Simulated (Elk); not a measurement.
## Magnetic state of TbCuGe from several starts

Does TbCuGe prefer parallel or opposed moments, or none?

Method: PBE with U = 6.00 eV on Tb f; all-electron APW+lo, Dirac cores, scalar-relativistic bands, in Elk 11.2.3 (patched build).

This is a report of a sequence of runs, with most program output left out.

### Step 1. Set-up

It takes space group P6_3mc (No. 186, hexagonal). The conventional cell has a = 4.220 Å, b = 4.220 Å, c = 7.389 Å, α = 90.00°, β = 90.00°, γ = 120.00°. Tb has 6 Cu at 2.95 to 3.17 Å and 6 Ge at 2.97 to 3.15 Å nearest. Nearest to Cu lie 3 Ge at 2.46 Å and 6 Tb at 2.95 to 3.17 Å. Nearest to Ge lie 3 Cu at 2.46 Å and 6 Tb at 2.97 to 3.15 Å. Farther neighbours are not listed.

The cell comes from a database of computed structures and need not be the stable phase.

### Step 2. Order 1, typed as ferro ++

Parallel moments need no larger cell; this start tests for a ferromagnetic state only. A Hubbard U of customary size acts on the open shell; it was not fitted to this crystal.

Moments are seeded by fields in the spheres (the last three columns under atoms), set against the wanted direction and reduced each loop.

elk.in

```
tasks
  0
  33
  73

xctype
  20

rgkmax
  7.0

nempty
  8

swidth
  0.001837

reducebf
  0.6

epsengy
  1e-05

maxscl
  100

lmaxi
  3

spinpol
  .true.

sppath
  './'

avec
  7.97406811642 0.00000000000 0.00000000000
  -3.98703405821 6.90574556029 0.00000000000
  0.00000000000 0.00000000000 13.96236647718

atoms
  3
  'Tb.in'
  2
  0.0000000000 0.0000000000 0.7521788300   0.000000 0.000000 -0.500000
  0.0000000000 0.0000000000 0.2521788300   0.000000 0.000000 -0.500000
  'Cu.in'
  2
  0.6666666700 0.3333333300 0.5259931400   0.000000 0.000000 0.000000
  0.3333333300 0.6666666700 0.0259931400   0.000000 0.000000 0.000000
  'Ge.in'
  2
  0.3333333300 0.6666666700 0.4823270300   0.000000 0.000000 0.000000
  0.6666666700 0.3333333300 0.9823270300   0.000000 0.000000 0.000000

ngridk
  12 12 6

dft+u
  1 1
  1 3 0.220496 0.000000

plot3d
  0 0 0
  1 0 0
  0 1 0
  0 0 1
  22 22 37
```

Launch:

```sh
$ OMP_NUM_THREADS=8 elk
```

It took 50 min on 8 threads of Arm Neoverse V2, shared host; peak memory 1.5 GiB.

Spin moment in the muffin-tin sphere by atom:

```
atom  spin moment in the muffin-tin sphere (μB)
 Tb1                                       6.08
 Tb2                                       6.08
 Cu3                                      -0.02
 Cu4                                      -0.02
 Ge5                                      -0.05
 Ge6                                      -0.05
```

Numbers from this step:

| Item | Value |
| --- | --- |
| density of states at the Fermi level | 1.340 states/eV/cell |
| moment between the spheres | 0.1320 μB |
| magnetization | 12.15 μB |
| final state | ferromagnetic |

After 61 cycles the largest moment stands at 6.08 μB.

### Step 3. Run 2 (antiferro +-)

Reversing part of the moments tests the sign of the couplings between them.

elk.in: that of step 2 with these lines changed.

```diff
@@ -2,4 +2,2 @@
   0
-  33
-  73
 
@@ -45,3 +43,3 @@
   0.0000000000 0.0000000000 0.7521788300   0.000000 0.000000 -0.500000
-  0.0000000000 0.0000000000 0.2521788300   0.000000 0.000000 -0.500000
+  0.0000000000 0.0000000000 0.2521788300   0.000000 0.000000 0.500000
   'Cu.in'
@@ -61,8 +59 @@
   1 3 0.220496 0.000000
-
-plot3d
-  0 0 0
-  1 0 0
-  0 1 0
-  0 0 1
-  22 22 37
```

Launch:

```sh
$ OMP_NUM_THREADS=8 elk
```

It took 23 min on 8 threads; peak memory 1.5 GiB.

Spin moment in the muffin-tin sphere by atom:

```
atom  spin moment in the muffin-tin sphere (μB)
 Tb1                                       6.10
 Tb2                                      -6.10
 Cu3                                       0.01
 Cu4                                      -0.01
 Ge5                                       0.00
 Ge6                                       0.00
```

Numbers from this step:

- density of states at the Fermi level: 1.065 states/eV/cell
- moment between the spheres: 0 μB
- magnetization: 0 μB
- final state: antiferromagnetic

It lies 15.0 meV a seeded atom under the first start, and its largest moment is 6.10 μB against 6.08 μB.

### Step 4. Run 3 (no spin polarisation)

A run without seeds gives the energy of the state without moments.

elk.in: that of step 3 with these lines changed.

```diff
@@ -15,5 +15,2 @@
 
-reducebf
-  0.6
-
 epsengy
@@ -26,5 +23,2 @@
   3
-
-spinpol
-  .true.
 
@@ -42,4 +36,4 @@
   2
-  0.0000000000 0.0000000000 0.7521788300   0.000000 0.000000 -0.500000
-  0.0000000000 0.0000000000 0.2521788300   0.000000 0.000000 0.500000
+  0.0000000000 0.0000000000 0.7521788300   0.000000 0.000000 0.000000
+  0.0000000000 0.0000000000 0.2521788300   0.000000 0.000000 0.000000
   'Cu.in'
```

Launch:

```sh
$ OMP_NUM_THREADS=8 elk
```

The job ended after 27 min (8 threads; peak memory 0.91 GiB).

The energy still jumps by eV from cycle to cycle: the cycles are not settling, and other mixing or another start is needed.

After 100 loops the RMS change of the potential stands at 1e+00 Ha, and it does not fall steadily.

### Step 5. Energies of the orders

These are free energies at a smearing of 0.05 eV, so its entropy term is in the differences. They are divided by the number of seeded atoms, so that cells of unlike size compare.

Orders:

```
       start        final state  typed order kept  energy over the lowest (meV a seeded atom)  largest sphere moment (μB)  net moment (μB a primitive cell)  DOS at the Fermi level (states/eV a primitive cell)  mesh matched  CPU time (s)
    ferro ++      ferromagnetic               yes                                       14.96                       6.082                             12.15                                                 1.34           yes         20396
antiferro +-  antiferromagnetic               yes                                           0                       6.099                                 0                                                1.065           yes          9390
```

### Step 6. Summary of results

```yaml
lowest_state_found: antiferromagnetic (typed antiferro +-)
largest_site_moment: 6.10 μB
next_state: ferromagnetic, 15.0 meV a seeded atom higher
```

**Reading.** The lowest state found is antiferromagnetic, reached from the start antiferro +-, with moments up to 6.10 μB. The next state costs 15 meV a seeded atom. 1 start gave no converged result and is missing from the ranking; the run without spin is the one. Only 3 starts are shown; other collinear patterns, canted and longer-period orders are not. Open f shells have many stationary orbital fillings, so the state need not be the lowest, and spin-only moments miss the orbital part.

[Logs and program files are shortened in this print: banners, set-up blocks, solver, clock and traceback lines can be left out without a mark of their own.]

[Logs are printed without paths, hosts, clocks, repeated set-up lines and the standing remarks that a program may print on its own settings, such as how far it seeks lower states.]

[Hosts, paths, dates, database ids (printed as entryN), source tags and the programs' standing remarks are cut or masked in the printed files.]

[Where a cell is said to come from a database of computed structures, the database is the Materials Project.]
